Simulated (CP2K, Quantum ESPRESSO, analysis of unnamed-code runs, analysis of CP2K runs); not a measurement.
# Levels of Li_F in LiF (Fm-3m), rung by rung (CP2K), part 2 of 2

We place the charge-transition levels of Li_F in LiF (Fm-3m) with atom-centred orbitals, then repeat the energies at other levels of method to see what holds. Model: a cell of 64 host atoms with 1 F taken out and 1 Li put in.

CP2K 2026.2; CP2K Gaussian and plane waves DFT, PBEsol, SR-DZVP basis, GTH potentials; charged supercells in a uniform background, point-charge correction with alignment at far sites; the defect is named by its starting site, which the atom put in leaves on relaxing, at some charges or all; energies and band edges count from a defect-free reference that was run again at each level.

So far. Step 2 (Band edges): The gap at this level is 8.50 eV.

## 3. Relaxing each charge state (continued)

Level of this step: CP2K Gaussian and plane waves DFT, PBEsol, SR-DZVP basis, GTH potentials; relaxation of all atoms of a defect supercell at fixed charge in a uniform background (CP2K).

Step by step (22 of 32):

| step | energy less that of the first step (eV) |
| --- | --- |
| 0 | 0.0000 |
| 1 | -0.3454 |
| 3 | -0.6043 |
| 4 | -0.7602 |
| 6 | -1.2967 |
| 7 | -1.4559 |
| 9 | -1.7046 |
| 10 | -1.8134 |
| 12 | -2.0331 |
| 13 | -2.1276 |
| 15 | -2.2677 |
| 16 | -2.2952 |
| 18 | -2.3438 |
| 19 | -2.3618 |
| 21 | -2.3837 |
| 22 | -2.3935 |
| 24 | -2.4014 |
| 25 | -2.4046 |
| 27 | -2.4079 |
| 28 | -2.4093 |
| 30 | -2.4108 |
| 31 | -2.4118 |

The atoms that moved most (Å, the mean shift of all atoms taken out):

| atom | dx | dy | dz | length |
| --- | --- | --- | --- | --- |
| Li31 | 0.892 | -0.852 | -0.883 | 1.517 |
| Li57 | 0.334 | 0.315 | 0.292 | 0.544 |
| Li19 | -0.347 | 0.271 | -0.295 | 0.530 |
| Li12 | -0.308 | -0.305 | 0.247 | 0.499 |
| Li34 | 0.203 | -0.160 | -0.216 | 0.337 |
| Li28 | -0.036 | 0.152 | 0.026 | 0.159 |
| Li25 | -0.139 | 0.011 | 0.069 | 0.155 |
| Li18 | -0.071 | 0.135 | -0.016 | 0.153 |

Neighbours of Li31 at the end:

| atom | distance (Å) |
| --- | --- |
| F53 | 1.791 |
| F46 | 1.793 |
| F8 | 1.794 |
| Li57 | 2.183 |
| Li19 | 2.193 |
| Li12 | 2.204 |
| Li34 | 2.233 |
| Li28 | 3.284 |
| F24 | 3.311 |
| Li27 | 3.312 |
| F62 | 3.314 |
| Li25 | 3.316 |
| F61 | 3.339 |
| Li50 | 3.343 |

Energies on the run's own zero. States near gap, by row:

| spin | k | band | energy (eV) | filled by count |
| --- | --- | --- | --- | --- |
| up | 0 | 154 | -0.8799 | 1 |
| up | 0 | 155 | -0.7532 | 1 |
| up | 0 | 156 | -0.7476 | 1 |
| up | 0 | 157 | -0.7462 | 1 |
| up | 0 | 158 | 4.606 | 1 |
| up | 0 | 159 | 8.146 | 0 |
| up | 0 | 160 | 8.84 | 0 |
| up | 0 | 161 | 8.898 | 0 |
| up | 0 | 162 | 9.508 | 0 |
| down | 0 | 153 | -0.878 | 1 |
| down | 0 | 154 | -0.8758 | 1 |
| down | 0 | 155 | -0.7497 | 1 |
| down | 0 | 156 | -0.7441 | 1 |
| down | 0 | 157 | -0.7426 | 1 |
| down | 0 | 158 | 6.241 | 0 |
| down | 0 | 159 | 8.288 | 0 |
| down | 0 | 160 | 9.362 | 0 |
| down | 0 | 161 | 9.409 | 0 |

Spin density in the ac plane at fractional y = 0.498, through the centre, with atoms of Li and F within 0.45 Å of it.

Ten even steps from '0' (-0.001 e/Å³) to '9' (0.082 e/Å³), each cell a mean:
```
00000000000000000000000
00000000000000000000000
00000000000000000000000
00000000000000000000000
00000110000000000000000
21000110001310000000000
20001111000200000000000
00012333200000000000000
00124554321000000000000
01246776532000000000000
01357898753100000000001
11467999753100000000001
01357999742100000000000
01246787531000000000000
00134565310000000000000
00012333100000000000000
31001111001200000000000
10000000000000000000001
00000000000000000000000
00000000000000000000000
00000000000000000000000
00000000000000000000000
00000000000000000000000
```
Columns run along a (8.2 Å), rows up along c (8.2 Å). Atoms in or near the plane, at fractional coordinates: Li at (0.99, 0.99), Li at (0.22, 0.21), F at (0.99, 0.24), F at (0.25, 0.99), Li at (0.99, 0.50), Li at (0.25, 0.76), F at (0.00, 0.75), Li at (0.50, 0.00), Li at (0.75, 0.25), F at (0.50, 0.25), F at (0.75, 0.00), Li at (0.54, 0.53), Li at (0.76, 0.76), F at (0.51, 0.75) and more.

Valence density in the ac plane at fractional y = 0.498, through the centre, with atoms of Li and F within 0.45 Å of it. It is the smooth field of the valence electrons, not physical close to the nuclei.

Ten steps, logarithmic in the rise over the least value, from '_' (0 e/Å³) to '@' (13 e/Å³), each cell a mean:
```
%%--..::**@@@@**--__--##**....==##@@##==..::##
--..__..==****==..____::::____::==++==::____::
::..____..::::..____..::::..__....::::..____..
++--..____::::____..--====--..__..::..__..::==
%%**--..::****::__::**%%%%++::..==##++..::==##
@@##==..--@@@@--..--##@@@@**::..++@@##::::++@@
%%**--....++++..__::++%%%%++::__::++==....==##
==--..____________..--====--..____..______::==
::..________________........____..::::..____..
::____________________::==--..::==++++--..__..
%%--__________________==%%**::--##@@%%++::::##
@@==__________________::++==..==##@@%%++::--%%
==..____________________..____--++##**==....==
______________________________..::----::______
::..______________..::----..______....____..::
**==::____________::++****==..__..--::__..--++
@@**--..::--..__..--##@@%%++::..++@@++..::++%%
@@##--::**##--__..--##@@%%++::..**@@**..::**@@
##++::..++##--____::==****--..__..--::__..==**
--::..__..::..______::::::..____......____::--
..______::----::______....____..--==--..____..
==..__::==****==::__..====....--**##**--....--
@@--..--**@@@@**--..==@@%%::::==%%@@%%++::--%%
```
Columns run along a (8.2 Å), rows up along c (8.2 Å). Atoms in or near the plane, at fractional coordinates: Li at (0.99, 0.99), Li at (0.22, 0.21), F at (0.99, 0.24), F at (0.25, 0.99), Li at (0.99, 0.50), Li at (0.25, 0.76), F at (0.00, 0.75), Li at (0.50, 0.00), Li at (0.75, 0.25), F at (0.50, 0.25), F at (0.75, 0.00), Li at (0.54, 0.53), Li at (0.76, 0.76), F at (0.51, 0.75) and more.

The states that were run, at the zone centre alone, on 1 thread of AMD EPYC 9R45, shared host:

| charge | moment (μB) | outcome | structures computed | largest displacement of a host atom from its site (Å) | lowest empty less highest filled level (eV) |
| --- | --- | --- | --- | --- | --- |
| 0 | 0 | converged | 45 | 0.45 | 2.63 |
| +2 | 0 | converged | 55 | 0.63 | 6.47 |
| +1 | 1 | converged | 32 | 0.49 | 1.64 |

Against the host's sites the lattice moves most at charge +2 (0.63 Å); the smallest move among the states is 0.45 Å.

At charge 0, +1 and +2 the atom put in ends up to 1.62 Å from where it was put, so the defect's name tells the start alone.

## 4. Corrections and levels

A charged cell interacts with its images and the background. The point-charge term, screened by the static dielectric constant, takes that out, and the potential far from the defect is aligned with the host's. Chemical potentials: F (F2 molecule) and Li (bcc), run alike.

By state, in eV; the first energy still holds the atoms taken out or put in:

| charge | moment (μB) | energy over the host, electrons at the valence top | point-charge term | potential shift at far sites | its spread | correction |
| --- | --- | --- | --- | --- | --- | --- |
| 0 | 0 | 462.782 | 0.000 | - | - | 0.000 |
| +1 | 1 | 456.349 | 0.266 | -0.122 | 0.066 | 0.144 |
| +2 | 0 | 450.813 | 1.063 | -0.104 | 0.090 | 0.856 |

Potentials at atomic sites for charge +1, some of the atoms; distances and the model charge refer to the site on which the defect was built:

| atom | distance from that site (Å) | potential less the host's (eV) | point-charge model (eV) |
| --- | --- | --- | --- |
| Li28 | 2.102 | 0.230 | -0.225 |
| F8 | 2.829 | -0.307 | -0.054 |
| F24 | 2.934 | -0.171 | -0.038 |
| Li42 | 3.544 | 0.069 | 0.038 |
| Li18 | 3.612 | -0.045 | 0.044 |
| Li11 | 4.558 | -0.099 | 0.069 |
| Li3 | 4.562 | 0.022 | 0.067 |
| F37 | 4.985 | -0.127 | 0.099 |
| F6 | 4.991 | -0.004 | 0.099 |
| F55 | 5.756 | -0.084 | 0.109 |
| Li1 | 6.124 | 0.090 | 0.130 |

Over the charge states the far sites scatter by a standard deviation of up to 0.09 eV about the model once its mean shift is taken off, which is the uncertainty of the alignment.

Limit set by the element alone; other compounds of these elements are not counted. Chemical potentials from the elements' reference states: F 0.00 eV, Li -5.92 eV. Formation energies (F-rich), with the Fermi level at the valence top and at the conduction bottom (gap 8.50 eV):

| charge | at valence top (eV) | at conduction bottom (eV) | correction included (eV) |
| --- | --- | --- | --- |
| +2 | 3.87 | 20.88 | 0.86 |
| +1 | 8.70 | 17.20 | 0.14 |
| 0 | 14.99 | 14.99 | 0.00 |

(Fermi level (eV), lowest formation energy (eV)): (0.00, 3.87), (0.77, 5.42), (1.54, 6.96), (2.32, 8.51), (3.09, 10.05), (3.86, 11.59), (4.64, 13.15), (5.41, 14.11), (6.18, 14.88), (6.96, 14.99), (7.73, 14.99), (8.50, 14.99)

Limit set by the element alone; other compounds of these elements are not counted. Chemical potentials from the elements' reference states: Li 0.00 eV, F -5.92 eV. Formation energies (Li-rich), with the Fermi level at the valence top and at the conduction bottom (gap 8.50 eV):

| charge | at valence top (eV) | at conduction bottom (eV) | correction included (eV) |
| --- | --- | --- | --- |
| +2 | -7.97 | 9.03 | 0.86 |
| +1 | -3.15 | 5.35 | 0.14 |
| 0 | 3.14 | 3.14 | 0.00 |

| Fermi level (eV) | lowest formation energy (eV) |
| --- | --- |
| 0.00 | -7.97 |
| 0.77 | -6.43 |
| 1.54 | -4.88 |
| 2.32 | -3.34 |
| 3.09 | -1.80 |
| 3.86 | -0.25 |
| 4.64 | 1.31 |
| 5.41 | 2.26 |
| 6.18 | 3.03 |
| 6.96 | 3.14 |
| 7.73 | 3.14 |
| 8.50 | 3.14 |

So at this level: (+2/+1) at 4.82 eV (5.54 without the correction) and (+1/0) at 6.29 eV (6.43 without the correction), in a gap of 8.50 eV. At the zone centre alone a defect band is sampled at one point, which in cells of this size can move these levels by tenths of an eV or more.

## 5. CP2K, HSE06, UZH-DZVP, ADMM, Γ

PBEsol makes the gap too small and spreads bound carriers. HSE06 mixes in exact exchange, which the auxiliary density matrix method (ADMM) makes affordable here, with the basis and potentials made for hybrids (UZH-DZVP); a short PBE run supplies the starting orbitals and screens the integrals. The structures are kept, so only the electrons respond.

Contents of defect.inp:

```
&GLOBAL
  PROJECT defect
  RUN_TYPE ENERGY
  PRINT_LEVEL LOW
&END GLOBAL
&FORCE_EVAL
  METHOD QS
  &DFT
    BASIS_SET_FILE_NAME BASIS_MOLOPT_UZH
    BASIS_SET_FILE_NAME BASIS_ADMM_UZH
    POTENTIAL_FILE_NAME POTENTIAL_UZH
    CHARGE 2
    &AUXILIARY_DENSITY_MATRIX_METHOD
      ADMM_TYPE ADMM2
      EXCH_CORRECTION_FUNC PBEX
    &END AUXILIARY_DENSITY_MATRIX_METHOD
    WFN_RESTART_FILE_NAME start-RESTART.wfn
    &MGRID
      CUTOFF 500
      REL_CUTOFF 45
      NGRIDS 5
    &END MGRID
    &QS
      METHOD GPW
      MIN_PAIR_LIST_RADIUS -1
      EPS_DEFAULT 1.0E-10
    &END QS
    &SCF
      SCF_GUESS RESTART
      EPS_SCF 1.0E-6
      MAX_SCF 16
      &OT ON
        MINIMIZER DIIS
        PRECONDITIONER FULL_SINGLE_INVERSE
        ENERGY_GAP 0.001
      &END OT
      &OUTER_SCF ON
        EPS_SCF 1.0E-6
        MAX_SCF 12
      &END OUTER_SCF
    &END SCF
    &XC
      &XC_FUNCTIONAL
        &HYB_GGA_XC_HSE06
        &END HYB_GGA_XC_HSE06
      &END XC_FUNCTIONAL
      &HF
        FRACTION 0.25
        &SCREENING
          EPS_SCHWARZ 1.0E-6
          SCREEN_ON_INITIAL_P T
        &END SCREENING
        &MEMORY
          MAX_MEMORY 1265
        &END MEMORY
        &INTERACTION_POTENTIAL
          POTENTIAL_TYPE SHORTRANGE
          OMEGA 0.11
        &END INTERACTION_POTENTIAL
      &END HF
    &END XC
    &PRINT
      &MULLIKEN ON
        &EACH
          QS_SCF 0
          GEO_OPT 0
          CELL_OPT 0
          MD 0
        &END EACH
        ADD_LAST NUMERIC
      &END MULLIKEN
      &MO_CUBES ON
        NHOMO 8
        NLUMO 5
        WRITE_CUBE F
        &EACH
          QS_SCF 0
          GEO_OPT 0
          CELL_OPT 0
          MD 0
        &END EACH
        ADD_LAST NUMERIC
      &END MO_CUBES
      &E_DENSITY_CUBE ON
        STRIDE 2 2 2
        &EACH
          QS_SCF 0
          GEO_OPT 0
          CELL_OPT 0
          MD 0
        &END EACH
        ADD_LAST NUMERIC
      &END E_DENSITY_CUBE
      &V_HARTREE_CUBE ON
        STRIDE 2 2 2
        &EACH
          QS_SCF 0
          GEO_OPT 0
          CELL_OPT 0
          MD 0
        &END EACH
        ADD_LAST NUMERIC
      &END V_HARTREE_CUBE
    &END PRINT
  &END DFT
  &SUBSYS
    &CELL
      A 8.1668544000 0.0000000000 0.0000000000
      B 0.0000000000 8.1668544000 0.0000000000
      C 0.0000000000 0.0000000000 8.1668544000
      PERIODIC XYZ
    &END CELL
    &COORD
      Li  -0.0116520000 -0.0014580000 -0.0064170000
      Li  0.0083860000 2.0268860000 2.0233090000
[... 9 atom lines left out ...]
      Li  1.9157370000 1.6685570000 4.3356320000
[... 12 atom lines left out ...]
      Li  -0.1567320000 4.0949470000 4.1003920000
[... 1 atom line left out ...]
      Li  2.0433250000 4.0838330000 6.2910480000
      Li  2.0318360000 6.2943100000 4.0927040000
[... 2 atom lines left out ...]
      Li  2.9350610000 3.1721010000 2.9677360000
[... 25 atom lines left out ...]
      Li  4.4489360000 4.2438610000 4.3158370000
[... 6 atom lines left out ...]
      F   6.1268980000 6.1207910000 6.1207310000
    &END COORD
    &KIND Li
      BASIS_SET DZVP-MOLOPT-PBE0-GTH-q3
      POTENTIAL GTH-PBE0-q3
      BASIS_SET AUX_FIT admm-dz-q3
    &END KIND
    &KIND F
      BASIS_SET DZVP-MOLOPT-PBE0-GTH-q7
      POTENTIAL GTH-PBE0-q7
      BASIS_SET AUX_FIT admm-dz-q7
    &END KIND
    &PRINT
      &ATOMIC_COORDINATES ON
      &END ATOMIC_COORDINATES
      &CELL ON
      &END CELL
    &END PRINT
  &END SUBSYS
  &PRINT
    &FORCES ON
    &END FORCES
  &END PRINT
&END FORCE_EVAL
```

Contents of start.inp:

```
&GLOBAL
  PROJECT start
  RUN_TYPE ENERGY
  PRINT_LEVEL LOW
&END GLOBAL
&FORCE_EVAL
  METHOD QS
  &DFT
    BASIS_SET_FILE_NAME BASIS_MOLOPT_UZH
    BASIS_SET_FILE_NAME BASIS_ADMM_UZH
    POTENTIAL_FILE_NAME POTENTIAL_UZH
    CHARGE 2
    &MGRID
      CUTOFF 500
      REL_CUTOFF 45
      NGRIDS 5
    &END MGRID
    &QS
      METHOD GPW
      EPS_DEFAULT 1.0E-10
    &END QS
    &SCF
      SCF_GUESS ATOMIC
      EPS_SCF 1.0E-4
      MAX_SCF 16
      &OT ON
        MINIMIZER DIIS
        PRECONDITIONER FULL_ALL
        ENERGY_GAP 0.001
      &END OT
      &OUTER_SCF ON
        EPS_SCF 1.0E-4
        MAX_SCF 12
      &END OUTER_SCF
    &END SCF
    &XC
      &XC_FUNCTIONAL PBE
      &END XC_FUNCTIONAL
    &END XC
    &PRINT
      &MULLIKEN ON
        &EACH
          QS_SCF 0
          GEO_OPT 0
          CELL_OPT 0
          MD 0
        &END EACH
        ADD_LAST NUMERIC
      &END MULLIKEN
      &MO_CUBES ON
        NHOMO 8
        NLUMO 5
        WRITE_CUBE F
        &EACH
          QS_SCF 0
          GEO_OPT 0
          CELL_OPT 0
          MD 0
        &END EACH
        ADD_LAST NUMERIC
      &END MO_CUBES
    &END PRINT
  &END DFT
  &SUBSYS
    &CELL
      A 8.1668544000 0.0000000000 0.0000000000
      B 0.0000000000 8.1668544000 0.0000000000
      C 0.0000000000 0.0000000000 8.1668544000
      PERIODIC XYZ
    &END CELL
    &COORD
      Li  -0.0116520000 -0.0014580000 -0.0064170000
      Li  0.0083860000 2.0268860000 2.0233090000
[... 9 atom lines left out ...]
      Li  1.9157370000 1.6685570000 4.3356320000
[... 12 atom lines left out ...]
      Li  -0.1567320000 4.0949470000 4.1003920000
[... 1 atom line left out ...]
      Li  2.0433250000 4.0838330000 6.2910480000
      Li  2.0318360000 6.2943100000 4.0927040000
[... 2 atom lines left out ...]
      Li  2.9350610000 3.1721010000 2.9677360000
[... 25 atom lines left out ...]
      Li  4.4489360000 4.2438610000 4.3158370000
[... 6 atom lines left out ...]
      F   6.1268980000 6.1207910000 6.1207310000
    &END COORD
    &KIND Li
      BASIS_SET DZVP-MOLOPT-PBE0-GTH-q3
      POTENTIAL GTH-PBE0-q3
    &END KIND
    &KIND F
      BASIS_SET DZVP-MOLOPT-PBE0-GTH-q7
      POTENTIAL GTH-PBE0-q7
    &END KIND
    &PRINT
      &ATOMIC_COORDINATES ON
      &END ATOMIC_COORDINATES
      &CELL ON
      &END CELL
    &END PRINT
  &END SUBSYS
  &PRINT
    &FORCES ON
    &END FORCES
  &END PRINT
&END FORCE_EVAL
```

Run with:

```bash
> OMP_NUM_THREADS=1 cp2k.psmp -i start.inp -o start.out
> OMP_NUM_THREADS=1 cp2k.psmp -i defect.inp -o defect.out
```

Numbers of over 12 decimals in the logs are rounded to 6 here.

The program printed:

```text
CP2K| version string:                                       CP2K version 2026.2
 CP2K| Input file name                                                defect.inp

[...]
GLOBAL| Basis set file name                                    BASIS_MOLOPT_UZH
 GLOBAL| Potential file name                                       POTENTIAL_UZH
[...]
GLOBAL| Project name                                                     defect
 GLOBAL| Run type                                                         ENERGY
[...]
GLOBAL| Total number of message passing processes                             1
 GLOBAL| Number of threads for this process                                    1
[...]
CELL| Volume [angstrom^3]:                                           544.708859
 CELL| Vector a [angstrom]:       8.167     0.000     0.000   |a| =     8.166854
 CELL| Vector b [angstrom]:       0.000     8.167     0.000   |b| =     8.166854
 CELL| Vector c [angstrom]:       0.000     0.000     8.167   |c| =     8.166854
 CELL| Angle (b,c), alpha [degree]:                                    90.000000
 CELL| Angle (a,c), beta  [degree]:                                    90.000000
 CELL| Angle (a,b), gamma [degree]:                                    90.000000
 CELL| Numerically orthorhombic:                                             YES
 CELL| Periodicity                                                           XYZ

[...]
TOTAL NUMBERS AND MAXIMUM NUMBERS

  Total number of            - Atomic kinds:                                   2
                             - Atoms:                                         64
                             - Shell sets:                                    64
[...]
Hartree-Fock Exchange energy:                               -41.461809

  Total energy:                                             -1001.874095

  outer SCF iter =    1 RMS gradient =   0.55E-06 energy =      -1001.8740946892
  outer SCF loop converged in   1 iterations or   10 steps

 The electron density is written in Cube    file format to the file:

 defect-ELECTRON_DENSITY-1_0.cube

 !-----------------------------------------------------------------------------!
                     Mulliken Population Analysis

 #  Atom  Element  Kind  Atomic population                           Net charge
       1     Li       1          2.240358                              0.759642
       2     Li       1          2.241745                              0.758255
       3     Li       1          2.211813                              0.788187
[...]
63     F        2          7.727072                             -0.727072
      64     F        2          7.760158                             -0.760158
 # Total charge                            314.000000                  2.000000

 !-----------------------------------------------------------------------------!

  Eigenvalues of the occupied subspace spin            1
 ---------------------------------------------
      -1.72221554     -1.68574166     -1.68151104     -1.67816240
      -1.67568672     -1.67406820     -1.67038544     -1.66924921
      -1.66876483     -1.66844974     -1.66798351     -1.66697939
[...]
-0.08300003     -0.08286955     -0.07905458     -0.07894042
      -0.07869646
 Fermi Energy [eV] :   -2.141440

  Using OT eigensolver for additional unoccupied orbitals spin            1
  Lowest Eigenvalues of the unoccupied subspace spin            1
 -----------------------------------------------------
 OT| Eigensolver reached convergence in 105 iterations
       0.23179463      0.32926121      0.37018259      0.37806300
       0.37980464

 HOMO - LUMO gap [eV] :    8.448892

 ENERGY| Total FORCE_EVAL ( QS ) energy [hartree]          -1001.874095
```

By state, in eV; the first energy still holds the atoms taken out or put in:

| charge | moment (μB) | energy over the host, electrons at the valence top | point-charge term | potential shift at far sites | its spread | correction |
| --- | --- | --- | --- | --- | --- | --- |
| 0 | 0 | 462.030 | 0.000 | - | - | 0.000 |
| +1 | 1 | 454.091 | 0.266 | -0.120 | 0.066 | 0.146 |
| +2 | 0 | 447.094 | 1.063 | -0.091 | 0.091 | 0.881 |

Against the first level the gap goes from 8.50 to 10.68 eV, and the level that moves most, (+1/0), from 6.29 to 7.79 eV; counted from the conduction bottom it moves by 0.67 eV, so it follows the conduction band more closely, by this count alone (no common zero is set between the two levels of method).

## 6. Side by side

Gap and levels in eV, each above its own valence top:

| level of method | gap | (+2/+1) | (+1/0) | runs |
| --- | --- | --- | --- | --- |
| CP2K, PBEsol, SR-DZVP, Γ | 8.50 | 4.82 | 6.29 | relaxations |
| CP2K, HSE06, UZH-DZVP, ADMM, Γ | 10.68 | 6.26 | 7.79 | single points |

## 7. What came out

| Property | Result |
| --- | --- |
| gap of the host (CP2K, PBEsol) | 8.50 eV |
| gap with HSE06 | 10.68 eV |
| level (plus 2/plus 1), CP2K, PBEsol, SR-DZVP, Γ | 4.82 eV above the valence top |
| level (plus 1/0), CP2K, PBEsol, SR-DZVP, Γ | 6.29 eV above the valence top |
| level (plus 2/plus 1), CP2K, HSE06, UZH-DZVP, ADMM, Γ | 6.26 eV above the valence top |
| level (plus 1/0), CP2K, HSE06, UZH-DZVP, ADMM, Γ | 7.79 eV above the valence top |

At the level trusted most (CP2K, HSE06, UZH-DZVP, ADMM, Γ) the charge changes at 6.26 eV (+2/+1) and 7.79 eV (+1/0) above the valence top, in a gap of 10.68 eV. HSE06, with its own basis and potentials, opens the gap by 2.18 eV, and the levels move by 1.44 to 1.50 eV against the valence top; a relaxation under the hybrid, not done here, would move them further. CP2K warns that the screened exchange reaches further than half the cell and that total energies may suffer; neither this nor the small auxiliary basis was tested against a larger cell or plane waves, so the hybrid's gap and levels are rough. The formation energy turns negative for some Fermi levels (Li-rich), which would push the Fermi level away from there. Only the charges 0, +1 and +2 were placed; others may be stable too. With its standard share of exact exchange, a screened hybrid still makes the gap of so wide-gap an insulator too small, which bears on the distance of the levels from both edges. Keep in mind: sampling at the zone centre alone can move energies of charged and open-shell states by tenths of an eV or more in cells of this size; the images are only 8.2 Å apart; where a gas molecule sets a chemical potential or the host's formation energy, its binding is uncorrected.

[Logs are printed without paths, hosts, clocks, repeated set-up lines and the standing remarks that a program may print on its own settings, such as how far it seeks lower states.]

[Hosts, paths, dates, database ids (printed as entryN), source tags and the programs' standing remarks are cut or masked in the printed files.]

[For some hosts the program warned that the k-mesh of the response run may be too coarse for force constants and the static dielectric constant; such warnings are not shown here.]

[Charge tables in the logs are Mulliken or Hirshfeld populations, whose sizes and signs can differ; where basis functions stand at a vacancy, SIESTA counts their charge against the missing atom's valence.]

[In relaxation paths of CP2K, step 0 can be the structure after the first move, since the trajectory file begins there, and the last row can be the final structure solved once more.]
